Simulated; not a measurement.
## Si_S in ZnS (F-43m), charge −1

How does the lattice of ZnS (F-43m) respond to Si_S at charge −1, and which states lie at the filling edge? The model is a cell of 54 host atoms with 1 S taken out and 1 Si put in.

Program: an electronic-structure code. Level of theory: plane-wave PAW DFT, r2SCAN; relaxation and single points of a defect supercell at fixed charge in a uniform background. Results are calculated unless marked as measured.

## 1. The structure

The cell holds 54 atoms: 27 Zn, 26 S and 1 Si. Cell: a = 11.435 Å, b = 11.435 Å, c = 11.435 Å, α = 60.0°, β = 60.0°, γ = 60.0°. It derives from ZnS (space group F-43m). Nearest the centre at fractional (0.250, 0.583, 0.583): Si10 at 0.00 Å, Zn35 at 2.33 Å, Zn17 at 2.33 Å, Zn29 at 2.33 Å, Zn33 at 2.33 Å, S16 at 3.81 Å, S12 at 3.81 Å, S52 at 3.81 Å. The cell carries charge −1.

As a file:

```xyz
54
Lattice="0.0000 8.0855 8.0855 8.0855 0.0000 8.0855 8.0855 8.0855 0.0000" Properties=species:S:1:pos:R:3 pbc="T T T"
Zn    0.0000    0.0000    0.0000
S     4.0427    4.0427    4.0427
Zn    2.6952    2.6952    0.0000
S     6.7379    6.7379    4.0427
Zn    5.3903    5.3903    0.0000
S     9.4331    9.4331    4.0427
Zn    2.6952    0.0000    2.6952
S     6.7379    4.0427    6.7379
Zn    5.3903    2.6952    2.6952
Si    9.4331    6.7379    6.7379
Zn    8.0855    5.3903    2.6952
S    12.1282    9.4331    6.7379
Zn    5.3903    0.0000    5.3903
S     9.4331    4.0427    9.4331
Zn    8.0855    2.6952    5.3903
S    12.1282    6.7379    9.4331
Zn   10.7806    5.3903    5.3903
S    14.8234    9.4331    9.4331
Zn    0.0000    2.6952    2.6952
S     4.0427    6.7379    6.7379
Zn    2.6952    5.3903    2.6952
S     6.7379    9.4331    6.7379
Zn    5.3903    8.0855    2.6952
S     9.4331   12.1282    6.7379
Zn    2.6952    2.6952    5.3903
S     6.7379    6.7379    9.4331
Zn    5.3903    5.3903    5.3903
S     9.4331    9.4331    9.4331
Zn    8.0855    8.0855    5.3903
S    12.1282   12.1282    9.4331
Zn    5.3903    2.6952    8.0855
S     9.4331    6.7379   12.1282
Zn    8.0855    5.3903    8.0855
S    12.1282    9.4331   12.1282
Zn   10.7806    8.0855    8.0855
S    14.8234   12.1282   12.1282
Zn    0.0000    5.3903    5.3903
S     4.0427    9.4331    9.4331
Zn    2.6952    8.0855    5.3903
S     6.7379   12.1282    9.4331
Zn    5.3903   10.7806    5.3903
S     9.4331   14.8234    9.4331
Zn    2.6952    5.3903    8.0855
S     6.7379    9.4331   12.1282
Zn    5.3903    8.0855    8.0855
S     9.4331   12.1282   12.1282
Zn    8.0855   10.7806    8.0855
S    12.1282   14.8234   12.1282
Zn    5.3903    5.3903   10.7806
S     9.4331    9.4331   14.8234
Zn    8.0855    8.0855   10.7806
S    12.1282   12.1282   14.8234
Zn   10.7806   10.7806   10.7806
S    14.8234   14.8234   14.8234
```

Known beforehand: the electronic dielectric constant, 6.09, and the static one, 9.21, computed on the host (DFPT, PBEsol, on the r2SCAN cell), and a cell off the functional's own equilibrium shifts the ionic part.

The cell's shortest repeat is 11.4 Å.

The run is spin-polarised, with the moment locked to 1 μB.

## 2. Geometry, r2SCAN

Random displacements of about 0.05 Å break the site symmetry at the start, so that the relaxation can reach a distorted minimum if there is one. Forces are taken at one point at (¼, ¼, ¼). The cell holds 1 electron more than the neutral one, with a uniform background that keeps it neutral on the whole. The electron count is odd, so at least one spin is unpaired; this run locks the moment at 1 μB.

Input file qm1_M1.relax/input.yaml:

```yaml
crystal:
  lattice:
    - [0.0, 2.69516123, 2.69516123]
    - [2.69516123, 0.0, 2.69516123]
    - [2.69516123, 2.69516123, 0.0]
  atoms:
    - { symbol: Zn, position: [0.0, 0.0, 0.0] }
    - { symbol: S, position: [0.75, 0.75, 0.75] }
  supercell: [3, 3, 3]
  defects: [{ substitution: { at: 9, symbol: Si } }]
total_charge: -1
basis:
  ecutwfc: 500
  xc_grid: 2
hamiltonian:
  xc: r2scan
  pseudopotentials: { kind: paw, paw: { folder: soft_1 } }
kpoints:
  mp_grid: { grid: [1, 1, 1], shift: [0.25, 0.25, 0.25] }
magnetization:
  spin_polarized: true
  initial_magnetization: 1
  spin_locking: { lock_magnetization: hard }
scf:
  occupations: { method: fixed }
  max_iter: 100
output:
  forces: true
  charged_corrections: { epsilon: 6.09, static_epsilon: 9.21 }
relax:
  f_tol: 0.02
  max_steps: 80
  random_displacement: { amplitude: 0.05, seed: 9275 }
checkpoint:
  write: "../qm1_M1.relax.run"
  compress: false
  write_wavefunctions: true
  write_every: 100000
```

Started as:

```
dft run input.yaml --threads 4 --pin off --max-ram 15073MiB --backend cpu --events-out ev --progress --plain --runs-dir out
```

Numbers of over 12 decimals in the logs are rounded to 6 here.

The log of the run:

```text
[... repeated set-up lines and file paths are left out, and long positions are rounded to six places ...]
Warning: This run holds its total moment fixed (magnetization.spin_locking.lock_magnetization: hard) and mixes its density by anderson or broyden (scf.mixing.algorithm, typed or taken by auto). [...]
Engine: dft, aarch64-unknown-linux-gnu
Pseudopotentials: kind: paw
Pseudopotential: Zn, paw, valence charge 12, recommended cutoff 500 eV (meta_gga), soft_1/Zn.paw
Pseudopotential: S, paw, valence charge 6, recommended cutoff 500 eV (meta_gga), soft_1/S.paw
Pseudopotential: Si, paw, valence charge 4, recommended cutoff 500 eV (meta_gga), soft_1/Si.paw
Functional definition: r2SCAN
  parameter k0 = 0.174
  parameter k1 = 0.065
  parameter a1 = 4.9479
  exchange = r2scan_x(k0 = k0, k1 = k1, a1 = a1)
  correlation = r2scan_c
Crystal: 54 atoms, lattice volume = 1057.178 Å³
Basis set: ecut = 500 eV, 26813 PW (Γ), exchange–correlation on 180×180×180 points (8 copies of the dense FFT grid, shifted against one another)
Bands: 297, of which v1, the nominal top of the filled ones, is band 243 counted from 1 (242 counted from 0)
Symmetry: 1 space group operations
k-points: 1
Non-local potential: Zn, projectors of the file, l = 0: 2, l = 1: 2, l = 2: 3, l = 3: 1
Non-local potential: S, projectors of the file, l = 0: 2, l = 1: 2, l = 2: 1
Non-local potential: Si, projectors of the file, l = 0: 2, l = 1: 2, l = 2: 1
PAW form: soft (Blöchl's): semilocal exchange-correlation on the pseudo side does not see the compensation charge
PAW frozen core: Zn, regenerated for the run's functional (the file was generated under x = pbe(κ = 0.804, μ = 0.219515), c = pbe(β = 0.066725))
PAW frozen core: S, regenerated for the run's functional (the file was generated under x = pbe(κ = 0.804, μ = 0.219515), c = pbe(β = 0.066725))
PAW frozen core: Si, regenerated for the run's functional (the file was generated under x = pbe(κ = 0.804, μ = 0.219515), c = pbe(β = 0.066725))
PAW one-centre angular grid: Zn, 590 points (default); XC on 160 Gauss nodes
PAW one-centre angular grid: S, 302 points (default); XC on 160 Gauss nodes
PAW one-centre angular grid: Si, 302 points (default); XC on 160 Gauss nodes
Initial density: superposition of atomic densities (chi_scale 0.1, normalization cell, long waves kept (reshape's long-wave potential 0.15 eV rms))
Starting moments: Σ|m| = 1 μB on 54 of 54 sites
Initial wavefunctions: pseudopotential atomic-orbital guess
Functional: x = r2scan, c = r2scan; τ floored in thin density (d = 2e-4 eV/Å³)
SCF iter   1: F=—  HF=-114023.454772 eV  |F-HF|=—  |Δ(HF+E_count)|=         —  Δρ=2.34e-2 (↑2.26e-2 ↓2.34e-2)  dr2=2.20e1  dr2_τ=1.10e-1  dr2_m=3.17e-2  M=1.000 μB ∫|m|=1.035 μB  β_m=1.20  ethr=3.10e-3  ⟨swp⟩=5.0  Hψ=2172  notcnv=0  defer=100
preconditioner: auto → Resta (q_TF=auto, 2.396 Å⁻¹)  ε∞=5.6  [insulator: Δε(μ)=0.021 eV  Ē_g=11.679 eV  n_scr=258 (ndim 8)  ℏωp=25.2 eV  f_vac=0.000  ε∞_Penn≈5.6]
spin=Collinear: Resta preconditioning applied to the charge; magnetization (m = ρ↑ − ρ↓) channel mixes plain (no charge-response kernel on spin).
SCF iter   2: F=—  HF=-114022.142294 eV  |F-HF|=—  |Δ(HF+E_count)|=    1.31e0  Δρ=1.47e-2 (↑1.47e-2 ↓1.45e-2)  dr2=9.62e0  dr2_τ=1.11e-2  dr2_m=1.08e-2  M=1.000 μB ∫|m|=1.188 μB  β_m=1.20  ethr=3.10e-3  ⟨swp⟩=2.5  Hψ=1089  notcnv=0  defer=104  κ⁻¹=1.0e0(r=1)
SCF iter   3: F=—  HF=-114021.364224 eV  |F-HF|=—  |Δ(HF+E_count)|=   7.78e-1  Δρ=5.24e-3 (↑5.24e-3 ↓5.21e-3)  dr2=1.34e0  dr2_τ=3.10e-3  dr2_m=1.43e-2  M=1.000 μB ∫|m|=1.291 μB  β_m=1.20  ethr=1.98e-3  ⟨swp⟩=3.5  Hψ=940  notcnv=0  defer=105  κ⁻¹=3.5e-2(r=2)
SCF iter   4: F=—  HF=-114021.319594 eV  |F-HF|=—  |Δ(HF+E_count)|=   4.46e-2  Δρ=2.39e-3 (↑2.13e-3 ↓2.39e-3)  dr2=2.06e-1  dr2_τ=8.11e-4  dr2_m=3.84e-3  M=1.000 μB ∫|m|=1.178 μB  β_m=1.20  ethr=2.76e-4  ⟨swp⟩=3.0  Hψ=1091  notcnv=0  defer=105  κ⁻¹=1.4e-2(r=3)
SCF iter   5: F=—  HF=-114021.347123 eV  |F-HF|=—  |Δ(HF+E_count)|=   2.75e-2  Δρ=1.43e-3 (↑1.40e-3 ↓1.43e-3)  dr2=9.64e-2  dr2_τ=2.50e-4  dr2_m=6.70e-4  M=1.000 μB ∫|m|=1.160 μB  β_m=1.20  ethr=4.25e-5  ⟨swp⟩=2.5  Hψ=931  notcnv=0  defer=105  κ⁻¹=2.7e-3(r=4)
SCF iter   6: F=—  HF=-114021.358728 eV  |F-HF|=—  |Δ(HF+E_count)|=   1.16e-2  Δρ=7.69e-4 (↑5.82e-4 ↓7.69e-4)  dr2=2.55e-2  dr2_τ=4.57e-5  dr2_m=5.94e-4  M=1.000 μB ∫|m|=1.168 μB  β_m=1.20  ethr=1.99e-5  ⟨swp⟩=3.0  Hψ=932  notcnv=0  defer=105  κ⁻¹=1.1e-3(r=5)
SCF iter   7: F=—  HF=-114021.360813 eV  |F-HF|=—  |Δ(HF+E_count)|=   2.08e-3  Δρ=5.61e-4 (↑4.51e-4 ↓5.61e-4)  dr2=1.75e-2  dr2_τ=1.70e-5  dr2_m=8.51e-5  M=1.000 μB ∫|m|=1.171 μB  β_m=1.20  ethr=5.26e-6  ⟨swp⟩=3.0  Hψ=932  notcnv=0  defer=105  κ⁻¹=9.9e-5(r=6)
SCF iter   8: F=—  HF=-114021.360367 eV  |F-HF|=—  |Δ(HF+E_count)|=   4.46e-4  Δρ=3.32e-4 (↑2.58e-4 ↓3.32e-4)  dr2=7.47e-3  dr2_τ=4.34e-6  dr2_m=3.61e-5  M=1.000 μB ∫|m|=1.171 μB  β_m=1.20  ethr=3.61e-6  ⟨swp⟩=3.0  Hψ=1366  notcnv=0  defer=105  κ⁻¹=4.4e-5(r=7)
SCF iter   9: F=—  HF=-114021.360273 eV  |F-HF|=—  |Δ(HF+E_count)|=   9.35e-5  Δρ=2.20e-4 (↑2.17e-4 ↓2.20e-4)  dr2=3.20e-3  dr2_τ=2.47e-6  dr2_m=1.24e-5  M=1.000 μB ∫|m|=1.177 μB  β_m=1.20  ethr=1.54e-6  ⟨swp⟩=3.0  Hψ=1276  notcnv=0  defer=105  κ⁻¹=4.2e-5(r=8)
SCF iter  10: F=—  HF=-114021.360100 eV  |F-HF|=—  |Δ(HF+E_count)|=   1.73e-4  Δρ=1.11e-4 (↑9.16e-5 ↓1.11e-4)  dr2=5.11e-4  dr2_τ=1.53e-6  dr2_m=2.88e-5  M=1.000 μB ∫|m|=1.173 μB  β_m=1.20  ethr=6.60e-7  ⟨swp⟩=2.5  Hψ=1221  notcnv=0  defer=105  κ⁻¹=1.3e-5(r=8)
SCF iter  11: F=—  HF=-114021.360260 eV  |F-HF|=—  |Δ(HF+E_count)|=   1.60e-4  Δρ=1.14e-4 (↑6.85e-5 ↓1.14e-4)  dr2=4.40e-4  dr2_τ=8.10e-7  dr2_m=2.00e-5  M=1.000 μB ∫|m|=1.172 μB  β_m=1.20  ethr=1.05e-7  ⟨swp⟩=3.0  Hψ=1145  notcnv=0  defer=105  κ⁻¹=3.3e-5(r=8)
SCF iter  12: F=—  HF=-114021.360533 eV  |F-HF|=—  |Δ(HF+E_count)|=   2.72e-4  Δρ=8.73e-5 (↑4.89e-5 ↓8.73e-5)  dr2=2.25e-4  dr2_τ=5.08e-7  dr2_m=1.42e-5  M=1.000 μB ∫|m|=1.171 μB  β_m=1.20  ethr=9.06e-8  ⟨swp⟩=3.5  Hψ=1405  notcnv=0  defer=105  κ⁻¹=3.2e-4(r=8)
SCF iter  13: F=—  HF=-114021.360706 eV  |F-HF|=—  |Δ(HF+E_count)|=   1.73e-4  Δρ=7.74e-5 (↑4.77e-5 ↓7.74e-5)  dr2=1.65e-4  dr2_τ=3.87e-7  dr2_m=8.97e-6  M=1.000 μB ∫|m|=1.170 μB  β_m=1.20  ethr=4.64e-8  ⟨swp⟩=3.5  Hψ=1407  notcnv=0  defer=105  κ⁻¹=1.2e-4(r=8)
SCF iter  14: F=—  HF=-114021.360830 eV  |F-HF|=—  |Δ(HF+E_count)|=   1.25e-4  Δρ=6.51e-5 (↑4.31e-5 ↓6.51e-5)  dr2=1.24e-4  dr2_τ=2.51e-7  dr2_m=5.45e-6  M=1.000 μB ∫|m|=1.169 μB  β_m=1.20  ethr=3.40e-8  ⟨swp⟩=3.5  Hψ=1405  notcnv=0  defer=105  κ⁻¹=4.5e-4(r=8)
[...]
SCF iter   6: F=—  HF=-114022.159089 eV  |F-HF|=—  |Δ(HF+E_count)|=   8.82e-7  Δρ=1.07e-5 (↑9.78e-6 ↓1.07e-5)  dr2=6.64e-6  dr2_τ=9.52e-9  dr2_m=2.41e-8  M=1.000 μB ∫|m|=1.173 μB  β_m=1.20  ethr=2.44e-9  ⟨swp⟩=3.0  Hψ=933  notcnv=0  defer=96  κ⁻¹=1.5e-4(r=5)
SCF iter   7: F=—  HF=-114022.159090 eV  |F-HF|=—  |Δ(HF+E_count)|=   7.04e-7  Δρ=5.40e-6 (↑5.40e-6 ↓5.03e-6)  dr2=1.50e-6  dr2_τ=2.86e-9  dr2_m=4.04e-8  M=1.000 μB ∫|m|=1.173 μB  β_m=1.20  ethr=1.37e-9  ⟨swp⟩=3.0  Hψ=934  notcnv=0  defer=96  κ⁻¹=8.2e-5(r=6)
SCF iter   8: F=—  HF=-114022.159090 eV  |F-HF|=—  |Δ(HF+E_count)|=   2.46e-7  Δρ=2.30e-6 (↑2.30e-6 ↓1.96e-6)  dr2=2.06e-7  dr2_τ=9.46e-10  dr2_m=8.88e-9  M=1.000 μB ∫|m|=1.173 μB  β_m=1.20  ethr=3.09e-10  ⟨swp⟩=2.0  Hψ=935  notcnv=0  defer=96  κ⁻¹=2.7e-5(r=7)
SCF iter   9: F=—  HF=-114022.159090 eV  |F-HF|=—  |Δ(HF+E_count)|=   9.79e-8  Δρ=1.49e-6 (↑1.17e-6 ↓1.49e-6)  dr2=8.26e-8  dr2_τ=3.02e-10  dr2_m=3.27e-9  M=1.000 μB ∫|m|=1.173 μB  β_m=1.20  ethr=2.06e-11  ⟨swp⟩=5.0  Hψ=2438  notcnv=0  κ⁻¹=3.4e-6(r=8)
SCF iter  10: F=—  HF=-114022.159090 eV  |F-HF|=—  |Δ(HF+E_count)|=   3.25e-8  Δρ=8.54e-7 (↑8.29e-7 ↓8.54e-7)  dr2=3.60e-8  dr2_τ=8.24e-11  dr2_m=7.08e-10  M=1.000 μB ∫|m|=1.173 μB  β_m=1.20  ethr=1.70e-11  ⟨swp⟩=4.0  Hψ=1989  notcnv=0  κ⁻¹=1.3e-5(r=8)
SCF iter  11: F=-114022.159090 eV  HF=-114022.159090 eV  |F-HF|=2.11e-9  |Δ(HF+E_count)|=   1.55e-8  Δρ=3.67e-7 (↑3.53e-7 ↓3.67e-7)  dr2=5.75e-9  dr2_τ=2.13e-11  dr2_m=1.86e-10  M=1.000 μB ∫|m|=1.173 μB  ethr=7.42e-12  ⟨swp⟩=4.0  Hψ=1971  notcnv=0
SCF 8 converged in 11 iterations: F = -114022.159090 eV  dr2 = 5.75e-9
relax step   8: F+E_penalty+E_count = -114022.15909047 eV  Δ(F+E_penalty+E_count) = -4.039e-4 eV  max|allowed force component| = 7.544e-3 eV/Å  Δτ_max = 0.0118 Å  (11 SCF iters, accepted)
NSCF: frozen V_eff on 1 k-points
the band table was solved once a step of the walk had ended and its energy, with any forces and stress, was formed, with the checks that follow a solve (2639 applications of the Hamiltonian). They found nothing against the state; [...]
iter 1 solved again at ethr=1.19e-12 eV; its pass at ethr=3.10e-3 eV (dr2=5.75e-9 eV) is discarded
SCF iter   1: F=—  HF=-114022.159090 eV  |F-HF|=—  |Δ(HF+E_count)|=         —  Δρ=3.67e-7 (↑3.53e-7 ↓3.67e-7)  dr2=5.74e-9  dr2_τ=2.12e-11  dr2_m=1.86e-10  M=1.000 μB ∫|m|=1.173 μB  β_m=1.20  ethr=1.19e-12  ⟨swp⟩=2.0  Hψ=2135  notcnv=0
SCF iter   2: F=-114022.159090 eV  HF=-114022.159090 eV  |F-HF|=1.31e-9  |Δ(HF+E_count)|=   1.92e-9  Δρ=2.74e-7 (↑2.67e-7 ↓2.74e-7)  dr2=3.73e-9  dr2_τ=9.41e-12  dr2_m=2.76e-11  M=1.000 μB ∫|m|=1.173 μB  ethr=1.18e-12  ⟨swp⟩=3.0  Hψ=1520  notcnv=0
SCF 9 converged in 2 iterations: F = -114022.159090 eV  dr2 = 3.73e-9
NSCF: frozen V_eff on 1 k-points
the band table was solved once a step of the walk had ended and its energy, with any forces and stress, was formed, with the checks that follow a solve (1831 applications of the Hamiltonian). They found nothing against the state; [...]
SCF converged after 2 iterations
Stability not checked: this state was not tested for a lower state beside it, because the mixer in use, unlike msr1, does not test its closes by its own steps (another_mixer; see scf.mixing.algorithm and scf.lower_state_search)
Magnetization: 1.0000 μB (243.0000 up, 242.0000 down)
Absolute magnetization: 1.1870 μB (∫|ρ↑−ρ↓|, with the PAW one-centre terms)
Spin contamination: 0.0078 ħ² per cell (⟨S²⟩ above its minimum at these occupations)
Per-site moments (μB) at R_I (Å): [(-2.3361519807196976e-5, 0.959917), (0.000742353, 0.960568), (8.861866012963888e-5, 0.958220), [... 51 left out ...]
Free energy (F): -114022.159090 eV
Harris-Foulkes:  -114022.159090 eV  (|F-HF|=1.31e-9)
Internal energy: -114022.159090 eV  (E = F + TS)
E sigma→0 (E₀):  -114022.159090 eV
Fermi energy:    6.790881 (↑ 6.697872, ↓ 6.790881) eV
--- Per-component energies (eV) ---
  E_band       = -25.473484
  E_kinetic    = 6762.140389
  E_local      = -61271.852243  (includes V_loc(G=0)·N_el)
  E_nonlocal   = 23228.973780
  E_hartree    = 23444.504833
  E_xc         = -4137.550335
  E_vxc        = -3771.984275  (∫ρ·V_xc dr)
  E_paw        = -68301.759187  (= ΣΔE_a)
  E_vpaw       = -12044.620583  (= ΣTr[D̂ρ^β])
  E_aug_tail   = 0.001892  (compensation charges beyond the density's cutoff)
  E_vtau       = 182.857842  (kinetic-family band-sum trace: ∫τ·v_τ [+ j·A + Jᵃ·Aᵃ] dr)
  E_ewald      = -33738.757196
  E_core_change = -7.861023  (= ΣΔE_core)
  E_smearing   = -0.000000  (= −TS)
  E_closure    = -0.000000  (closes the sum)
  E_deformation_potential = -11.934332  (in the stress; not in F)
  Σ components = -114022.159090   (vs F -114022.159090, Δ=0.00e0)
--- Forces (eV/Å), atoms counted from 1 ---
  atom   1  Zn     0.00011571    -0.00064045     0.00242127
  atom   2  S     -0.00046986    -0.00160931     0.00292890
  [... 7 atoms left out ...]
  atom  10  Si    -0.00177740     0.00198536     0.00274287
  [... 1 atom left out ...]
  atom  12  S      0.00088747    -0.00082109     0.00098413
  [... 3 atoms left out ...]
  atom  16  S     -0.00150068     0.00209400    -0.00467186
  atom  17  Zn     0.00634936     0.00150823     0.00450310
  [... 10 atoms left out ...]
  atom  28  S     -0.00044304     0.00407908     0.00258021
  atom  29  Zn     0.00004152    -0.00161236    -0.00050010
  [... 3 atoms left out ...]
  atom  33  Zn    -0.00135870    -0.00576433    -0.00752358
  [... 1 atom left out ...]
  atom  35  Zn     0.00509573    -0.00361953    -0.00535892
  [... 12 atoms left out ...]
  atom  48  S     -0.00004793    -0.00145115     0.00189238
  [... 3 atoms left out ...]
  atom  52  S     -0.00168838     0.00402063    -0.00256300
  [... 2 atoms left out ...]
  max |Σ_I F_I| component: 5.15e-4 eV/Å
--- Charged-cell corrections in eV (Makov–Payne, q = -1.000 e, ε = 9.210) ---
  F (periodic)     = -114022.159090  (uncorrected; the corrections below are reported, never added to it)
  E_corr1          = +0.221642  (monopole, q²α_M/2εL)
  F Makov-Payne    = -114021.937448  (F + E_corr1; no measured alignment; for a localised charge, not one spread in a band: unchecked)
  no potential alignment in this run, which stands beside a crystal: run the host's input off dft write-host-input, and read the two finished runs by dft place-levels (neither reads a slab, a wire or a sheet, whose cell leaves a vacuum)
--- Band table (eV) ---
  k-point 0 ↑: bands = ["-8.0963", "-7.7146", "-7.5262", "-7.5170", [... 289 left out ...] "12.7842", "12.8703", "12.8768", "12.9339"]
  k-point 0 ↓: bands = ["-8.0877", "-7.7048", "-7.5163", "-7.5130", [... 289 left out ...] "12.8176", "12.8846", "12.8916", "12.9533"]
--- Relaxed structure (8 steps of the walk, 7 accepted, 0 SCFs on fresh bases) ---
  F+E_penalty+E_count = -114022.15909047 eV   max|allowed force component| = 7.544e-3 eV/Å
  atoms:
    - { symbol: Zn, position: [-0.000378, 0.000178, -0.000165] }
    - { symbol: S, position: [0.250458, 0.246985, 0.250100] }
    [... 7 atoms left out ...]
    - { symbol: Si, position: [0.247734, 0.582473, 0.591079] }
    [... 1 atom left out ...]
    - { symbol: S, position: [0.248721, 0.582275, 0.924766] }
    [... 3 atoms left out ...]
    - { symbol: S, position: [0.250361, 0.917647, 0.586484] }
    - { symbol: Zn, position: [0.003037, 0.677487, 0.653660] }
    [... 10 atoms left out ...]
    - { symbol: S, position: [0.584190, 0.583899, 0.586493] }
    - { symbol: Zn, position: [0.344419, 0.337265, 0.652490] }
    [... 3 atoms left out ...]
    - { symbol: Zn, position: [0.326824, 0.658503, 0.336557] }
    [... 1 atom left out ...]
    - { symbol: Zn, position: [0.329185, 0.662230, 0.673217] }
    [... 12 atoms left out ...]
    - { symbol: S, position: [0.914986, 0.586450, 0.914006] }
    [... 3 atoms left out ...]
    - { symbol: S, position: [0.911178, 0.926879, 0.581364] }
    [... 2 atoms left out ...]
```

Run time: 11 min. Hardware: 4 threads of Arm Neoverse V1, shared host; peak memory 4.9 GiB.

Relaxation path:

```
step  energy less that of the first step (eV)  largest force component (eV/Å)
   1                                   0.0000                          1.0669
   2                                  -0.5802                          0.5986
   3                                  -0.7333                          0.4369
   4                                  -0.7928                          0.0671
   5                                  -0.7967                          0.0388
   6                                  -0.7977                          0.0238
   7                                  -0.7966                          0.0646
   8                                  -0.7981                          0.0075
```

Relaxation step 7 was tried and not accepted.

The atoms that moved most (Å, from the sites as typed, ahead of the random displacement, the mean shift of all atoms taken out):

```
atom      dx      dy      dz  length
Zn29  -0.085  -0.025   0.123   0.152
Zn17  -0.020  -0.081   0.114   0.141
Zn33  -0.042  -0.027  -0.117   0.127
 S52   0.064  -0.061   0.040   0.097
 S22  -0.059   0.062   0.045   0.097
 S12   0.055   0.055  -0.017   0.079
  S8  -0.038  -0.037  -0.054   0.076
Si10   0.054   0.044  -0.023   0.073
```

The largest force component ends at 0.0075 eV/Å, within the tolerance of 0.02 eV/Å. The energy fell by 0.80 eV, counted from the randomly displaced start.

Neighbours of Si10 at the end:

```
atom  distance (Å)
Zn35         2.272
Zn17         2.293
Zn29         2.299
Zn33         2.381
  S6         3.748
 S48         3.750
 S12         3.820
 S16         3.822
 S28         3.829
 S14         3.834
 S26         3.847
 S46         3.853
  S4         3.857
```

(Continued in part 2 of 2.)

[Logs are printed without paths, hosts, clocks, repeated set-up lines and the standing remarks that a program may print on its own settings, such as how far it seeks lower states.]

[Hosts, paths, dates, database ids (printed as entryN), source tags and the programs' standing remarks are cut or masked in the printed files.]

[A defect's name tells the site on which it was built; relaxed atoms can leave that site.]

[For some hosts the program warned that the k-mesh of the response run may be too coarse for force constants and the static dielectric constant; such warnings are not shown here.]
